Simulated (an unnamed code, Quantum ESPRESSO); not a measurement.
**TlCl (Fm-3m): third-order response**

Wanted: vibrational spectra of TlCl (Fm-3m) from linear and non-linear response.

Main program and level: Quantum ESPRESSO 8.0 development, patched; DFT LDA, scalar-relativistic, plane waves, PseudoDojo norm-conserving pseudopotentials.

Report form: the programs' logs are mostly left out.

**1. The structure**

Symmetry: Fm-3m, No. 225, cubic system. The conventional cell has a = 6.439 Å, b = 6.439 Å, c = 6.439 Å, α = 90.00°, β = 90.00°, γ = 90.00°. Nearest to Tl lie 6 Cl at 3.22 Å. Cl has 6 Tl at 3.22 Å nearest. Farther neighbours and most contacts between anions are not listed.

Coordinates:

```
CELL_PARAMETERS angstrom
-3.21955 0.00000 3.21955
0.00000 3.21955 3.21955
-3.21955 3.21955 0.00000
ATOMIC_POSITIONS crystal
Tl 0.00000 0.00000 0.00000
Cl 0.50000 0.50000 0.50000
```

**2. A probe with smearing**

A cheap run with smearing and empty bands tells whether the crystal has a gap, which decides between fixed occupations and smearing later on.

probe.in reads:

```
&control
   calculation = 'scf'
   prefix = 'x'
   outdir = './tmp'
   pseudo_dir = './pseudo'
   tprnfor = .true.
   tstress = .true.
   verbosity = 'high'
/
&system
   ibrav = 2
   celldm(1) = 12.16813836
   nat = 2
   ntyp = 2
   ecutwfc = 62.0
   occupations = 'smearing'
   smearing = 'gaussian'
   degauss = 0.01
/
&electrons
   conv_thr = 1.0d-07
   mixing_beta = 0.7
   electron_maxstep = 100
/
ATOMIC_SPECIES
 Tl    204.3800  Tl.upf
 Cl     35.4500  Cl.upf
ATOMIC_POSITIONS crystal
 Tl     0.000000000   0.000000000   0.000000000
 Cl     0.500000000   0.500000000   0.500000000
K_POINTS automatic
 6 6 6 0 0 0
```

The run is started by

```bash
> OMP_NUM_THREADS=1 mpirun -n 2 pw.x -nk 2 -in probe.in > probe.out
```

Numbers from this step:

```yaml
volume_per_atom: 33.37 Å³
pressure: -2.583 GPa
gap_on_the_k_mesh: 2.176 eV
```

A gap of 2.2 eV opens on this mesh, so the crystal is taken as an insulator; the start stands at -2.6 GPa.

**3. Relaxing the cell and atoms**

The relaxation runs at a cutoff a fifth above that of the response, since stress converges more slowly with the basis than frequencies do. Forces and stress are brought to rest with tight thresholds.

relax.in reads:

```
&control
   calculation = 'vc-relax'
   prefix = 'x'
   outdir = './tmp'
   pseudo_dir = './pseudo'
   tprnfor = .true.
   tstress = .true.
   forc_conv_thr = 2.0d-05
   etot_conv_thr = 1.0d-07
   nstep = 40
/
&system
   ibrav = 2
   celldm(1) = 12.16813836
   nat = 2
   ntyp = 2
   ecutwfc = 74
   occupations = 'fixed'
   nbnd = 12
/
&electrons
   conv_thr = 1.0d-11
   mixing_beta = 0.7
   electron_maxstep = 100
/
&ions
/
&cell
   press_conv_thr = 0.2
/
ATOMIC_SPECIES
 Tl    204.3800  Tl.upf
 Cl     35.4500  Cl.upf
ATOMIC_POSITIONS crystal
 Tl     0.000000000   0.000000000   0.000000000
 Cl     0.500000000   0.500000000   0.500000000
K_POINTS automatic
 6 6 6 0 0 0
```

The run is started by

```bash
> OMP_NUM_THREADS=1 mpirun -n 2 pw.x -nk 2 -in relax.in > relax.out
```

Relaxation path:

```tsv
step	energy less that of the first step (eV)	largest force (eV/Å)	pressure (GPa)	volume (Å³)
1	0.0000	0.0000	-2.56	66.74
2	-0.0133	0.0000	-2.35	65.88
3	-0.0308	0.0000	-2.00	64.59
4	-0.0510	0.0000	-1.38	62.69
5	-0.0655	0.0000	-0.24	59.91
6	-0.0659	0.0000	0.03	59.35
7	-0.0659	0.0000	0.00	59.41
8	-0.0659	0.0000	0.00	59.41
9	-0.0658	0.0000	0.00	59.41
```

```tsv
conventional cell, symmetrised	before	after	change
a (Å)	6.439	6.194	-3.8 %
b (Å)	6.439	6.194	-3.8 %
c (Å)	6.439	6.194	-3.8 %
volume (Å³/atom)	33.37	29.71	-11.0 %
```

The relaxed structure:

```
CELL_PARAMETERS angstrom
-3.09702 0.00000 3.09702
0.00000 3.09702 3.09702
-3.09702 3.09702 0.00000
ATOMIC_POSITIONS crystal
Tl 0.00000 0.00000 0.00000
Cl 0.50000 0.50000 0.50000
```

The last row of the table of steps is pw.x's closing run on a basis chosen anew for the final cell, so its energy can jump.

Read from the output:

```yaml
volume_per_atom: 29.71 Å³
pressure: 0.002 GPa
gap_on_the_k_mesh: 1.730 eV
```

The volume changes by -11.0 % from the cell with which this run began.

**4. Ground state**

The response is built on this ground state, so it is converged far tighter than an energy would need. With a gap, occupations are fixed, which also allows the response to an electric field.

scf.in reads:

```
&control
   calculation = 'scf'
   prefix = 'x'
   outdir = './tmp'
   pseudo_dir = './pseudo'
   tprnfor = .true.
   tstress = .true.
/
&system
   ibrav = 2
   celldm(1) = 11.70504469
   nat = 2
   ntyp = 2
   ecutwfc = 62.0
   occupations = 'fixed'
   nbnd = 12
/
&electrons
   conv_thr = 1.0d-12
   mixing_beta = 0.7
   electron_maxstep = 100
/
ATOMIC_SPECIES
 Tl    204.3800  Tl.upf
 Cl     35.4500  Cl.upf
ATOMIC_POSITIONS crystal
 Tl     0.000000000   0.000000000   0.000000000
 Cl     0.500000000   0.500000000   0.500000000
K_POINTS automatic
 6 6 6 0 0 0
```

The run is started by

```bash
> OMP_NUM_THREADS=1 mpirun -n 2 pw.x -nk 2 -in scf.in > scf.out
```

This step gave:

| Item | Value |
| --- | --- |
| pressure | -0.019 GPa |

The cell stands at -0.019 GPa, close enough for phonons.

**5. Zone-centre response**

At q = 0 one unit cell holds all displacements; symmetry groups them into irreducible representations that are solved one by one. The response to a field gives ε∞ and the Born charges, which polar modes need. Third-order response adds the Raman tensors.

ph.in reads:

```
phonons
&inputph
   prefix = 'x'
   outdir = './tmp'
   fildyn = 'g.dyn'
   tr2_ph = 1.0d-18
   epsil = .true.
   lraman = .true.
   elop = .true.
/
0.000000000000 0.000000000000 0.000000000000
```

The run is started by

```bash
> OMP_NUM_THREADS=1 mpirun -n 2 ph.x -nk 2 -in ph.in > ph.out
```

This step gave:

| Property | Result |
| --- | --- |
| miss of the charge sum rule | 0.01455 e |
| largest acoustic frequency at the zone centre before the sum rule | -0.69 cm⁻¹ |
| highest optical zone-centre mode (no LO-TO term) | 90.36 cm⁻¹ |
| lowest optical zone-centre mode | 90.36 cm⁻¹ |
| mean high-frequency dielectric constant | 5.282 |
| largest Born charge in size (third of the trace) | 1.910 e |

Born charge (rows field, columns displacement), before the sum rule (e), principal values of the symmetric part by kind of site:

```tsv
atom	atoms with these values	low	middle	high	mean
Tl1	1	1.90	1.90	1.90	1.90
Cl2	1	-1.91	-1.91	-1.91	-1.91
```

In full for Tl1:

```
1.90 0.00 0.00
0.00 1.90 0.00
0.00 0.00 1.90
```

High-frequency dielectric tensor:

```
5.28 0.00 0.00
0.00 5.28 0.00
0.00 0.00 5.28
```

The acoustic modes at Γ come out as far as 0.7 cm⁻¹ from zero, where they should vanish, a small numerical error; the Born charges miss their sum rule by 0.015 e, which is good.

**6. Modes with the sum rule**

A rigid shift of the crystal must cost nothing, but grids and finite bases break this; the acoustic sum rule is imposed before the matrix is diagonalised again. With Born charges the intensities follow, and the static dielectric tensor.

dynmat.in reads:

```
&input
   fildyn = 'g.dyn'
   asr = 'simple'
   fileig = 'dynmat.eig'
   lperm = .true.
/
```

The run is started by

```bash
> dynmat.x -in dynmat.in > dynmat.out
```

This step gave:

* mean static dielectric constant: 17.43

Unit eigenvectors of the mass-weighted matrix after the sum rule; no LO-TO term. Modes at Γ, with each element's share of the kinetic energy:

```tsv
mode	frequency (cm⁻¹)	symmetry	Tl %	Cl %
1	0.0	acoustic	85	15
2	0.0	acoustic	85	15
3	0.0	acoustic	85	15
4	90.4	T1u	15	85
5	90.4	T1u	15	85
6	90.4	T1u	15	85
```

Displacements in mode 5 (90.4 cm⁻¹), the largest set to 1:
```
Tl1  0.00  0.00 -0.17
Cl2  0.00  0.00  1.00
```

Degenerate modes summed, no LO-TO term. Infrared lines, with heights relative to the strongest:

```tsv
position (cm⁻¹)	lines merged	label	IR intensity, relative
90	3	T1u	100
```

Static dielectric tensor (ions relaxed, fixed cell):

```
17.43  0.00  0.00
 0.00 17.43  0.00
 0.00  0.00 17.43
```

The rule moves no optical mode by more than 0.1 cm⁻¹.

**7. Sum rules set otherwise (asr no)**

Without the rule the raw error of the acoustic modes shows.

dynmat.in reads:

```
&input
   fildyn = 'g.dyn'
   asr = 'no'
   fileig = 'dynmat.eig'
   lperm = .true.
/
```

The run is started by

```bash
> dynmat.x -in dynmat.in > dynmat.out
```

Read from the output:

- mean static dielectric constant: 17.50

Zone-centre frequencies as printed; negative means imaginary. Modes:

```tsv
mode	frequency (cm⁻¹)
1	-0.69
2	-0.69
3	-0.69
4	90.36
5	90.36
6	90.36
```

Against the first rule no mode moves by more than 0.7 cm⁻¹.

**8. Sum rules set otherwise (asr crystal)**

The rule can be imposed in more than one way; the choices should agree where the raw error is small.

dynmat.in reads:

```
&input
   fildyn = 'g.dyn'
   asr = 'crystal'
   fileig = 'dynmat.eig'
   lperm = .true.
/
```

The run is started by

```bash
> dynmat.x -in dynmat.in > dynmat.out
```

This step gave:

```yaml
mean_static_dielectric_constant: 17.44
```

Zone-centre frequencies as printed; negative means imaginary. Modes:

```tsv
mode	frequency (cm⁻¹)
1	0
2	0
3	0
4	90.36
5	90.36
6	90.36
```

Against the first rule no mode moves by more than 0.1 cm⁻¹.

**9. Modes along a direction of q (1 0 0)**

A longitudinal polar mode sets up a macroscopic field that stiffens it; the term hangs on the direction from which q goes to zero.

dynmat.in reads:

```
&input
   fildyn = 'g.dyn'
   asr = 'simple'
   fileig = 'dynmat.eig'
   q(1) = 1.0
   q(2) = 0.0
   q(3) = 0.0
/
```

The run is started by

```bash
> dynmat.x -in dynmat.in > dynmat.out
```

Read from the output:

```yaml
highest_mode_moved_by_the_lo_to_term: 164.2 cm⁻¹
```

Zone-centre frequencies as printed; negative means imaginary. Modes:

```tsv
mode	frequency (cm⁻¹)
1	0
2	0
3	0
4	90.36
5	90.36
6	164.2
```

The field moves one mode, from 90 to 164 cm⁻¹; the others stay.

**10. Cross-check with the unnamed code**

The same cell goes through another code at the same cutoff. The files are of one family, but the unnamed code's library holds files of its own making for some heavy elements, so those for Tl may differ. Its k mesh is centred on Γ.

This step: DFT LDA, scalar-relativistic, plane waves, norm-conserving pseudopotentials of its library (PseudoDojo's, some remade) (unnamed code).

input.yaml reads:

```yaml
crystal:
  lattice:
    - [-3.097021451, 0.0, 3.097021451]
    - [0.0, 3.097021451, 3.097021451]
    - [-3.097021451, 3.097021451, 0.0]
  atoms:
    - { symbol: Tl, position: [0.0, 0.0, 0.0] }
    - { symbol: Cl, position: [0.5, 0.5, 0.5] }
kpoints:
  mp_grid: { grid: [6, 6, 6] }
hamiltonian:
  xc: lda
  pseudopotentials: { kind: nc, accuracy: standard }
scf:
  occupations: { method: fixed }
output:
  eigenvalues: true
basis:
  ecutwfc: 843.553
phonons:
  method: dfpt
  dielectric: true
  rigid_motions: translations
  raman: true
```

The run is started by

```bash
> dft run input.yaml --threads 2 --pin off --max-ram 4096MiB --backend cpu --events-out ev --progress --plain --runs-dir out
```

Wall time 2.2 min (2 threads); peak memory 1.2 GiB.

This step gave:

* sum-rule residual before enforcement: 9.10e-5 eV/Å²
* miss of the charge sum rule: 5.05e-4 e
* estimated error of the dielectric tensor: 0.01471
* estimated error of the Born charges: 0.01373 e
* mean high-frequency dielectric constant: 5.151
* largest Born charge in size (third of the trace): 1.917 e
* mean static dielectric constant: 17.49
* highest mode moved by the LO-TO term: 166.5 cm⁻¹

Transverse modes. Infrared lines, with heights relative to the strongest:

```tsv
position (cm⁻¹)	label	IR intensity ((D/Å)²/amu), degenerate modes summed, relative
90	T1u	100
```

The log warns that the force constants on this k mesh are to be taken as unconverged.

**11. The two compared: QE PseudoDojo and the unnamed code, library NC**

Numbers from this step:

| Property | Result |
| --- | --- |
| root-mean-square difference | 0 cm⁻¹ |
| largest difference | 0 cm⁻¹ |

Frequencies side by side, by row:

```tsv
q (reciprocal lattice)	mode	QE PseudoDojo (cm⁻¹)	unnamed code, library NC (cm⁻¹)
0 0 0	1	0	0
0 0 0	2	0	0
0 0 0	3	0	0
0 0 0	4	90.36	90.36
0 0 0	5	90.36	90.36
0 0 0	6	90.36	90.36
```

The two runs side by side. Further quantities:

```tsv
quantity	QE PseudoDojo	unnamed code, library NC
mean ε∞	5.282	5.151
largest Born charge in size (e; the first before, the second after the charge sum rule)	1.91	1.917
summed IR intensity ((D/Å)²/amu)	8.293	8.419
```

At the zone centre the largest difference (acoustic modes at Γ apart) is 0.01 % of the highest mode; ε∞ differs by 2.5 %.

**12. Results**

```json
{
 "space group after relaxation": "Fm-3m",
 "volume per atom": "29.7 Å³",
 "gap on the k-mesh": "1.73 eV",
 "highest optical zone-centre mode (no LO-TO term)": "90.4 cm⁻¹",
 "highest mode moved by the LO-TO term": "164.2 cm⁻¹",
 "mean high-frequency dielectric constant": "5.28",
 "largest Born charge in size (third of the trace)": "1.91 e",
 "mean static dielectric constant": "17.4",
 "imaginary optical modes at the zone centre (no q mesh in this session)": "none",
 "largest difference from the unnamed code, library NC": "0 cm⁻¹"
}
```

**Reading.** No mode is Raman active in this structure; the strongest infrared line lies at 90 cm⁻¹. At the LDA level the optical modes of TlCl (Fm-3m) at the zone centre (no LO-TO term) lie at 90 cm⁻¹. Along the directions run, the highest mode that the macroscopic field moves lies at 164 cm⁻¹. Lattice motion raises the mean dielectric constant from 5.282 to 17.43. The Born charge of Cl is -1.910 e against a formal charge of -1: displacements drive charge along the bonds, a mark of mixed ionic and covalent bonding and of large LO-TO splittings. The Lyddane-Sachs-Teller relation holds: (ωLO/ωTO)² is 3.30 and ε₀/ε∞ is 3.30. QE PseudoDojo and the unnamed code, library NC agree to 0.01 cm⁻¹ (0.01 % of the highest mode compared) on all solved modes but the acoustic ones at Γ, without the LO-TO term. The highest LO mode, which hangs on the field response, is 164 against 166 cm⁻¹. These are harmonic frequencies at zero temperature: anharmonic shifts and linewidths and thermal expansion are left out. Spin-orbit coupling is left out, which can matter for the heavy elements here. The unnamed code's log warns that force constants on this k mesh are to be taken as unconverged, an error that the frequencies of both programs share. The build is a development version in which the Raman tensors of release 7.5 are mended; dynmat.x leaves out the electro-optic term of LO lines. The structure comes from a database and need not be the phase that is stable at ambient conditions.

[Host names and launcher messages were left out of these logs when they were recorded.]

[Logs are printed without paths, hosts, clocks, repeated set-up lines and the standing remarks that a program may print on its own settings, such as how far it seeks lower states.]

[Hosts, paths, dates, database ids (printed as entryN), source tags and the programs' standing remarks are cut or masked in the printed files.]
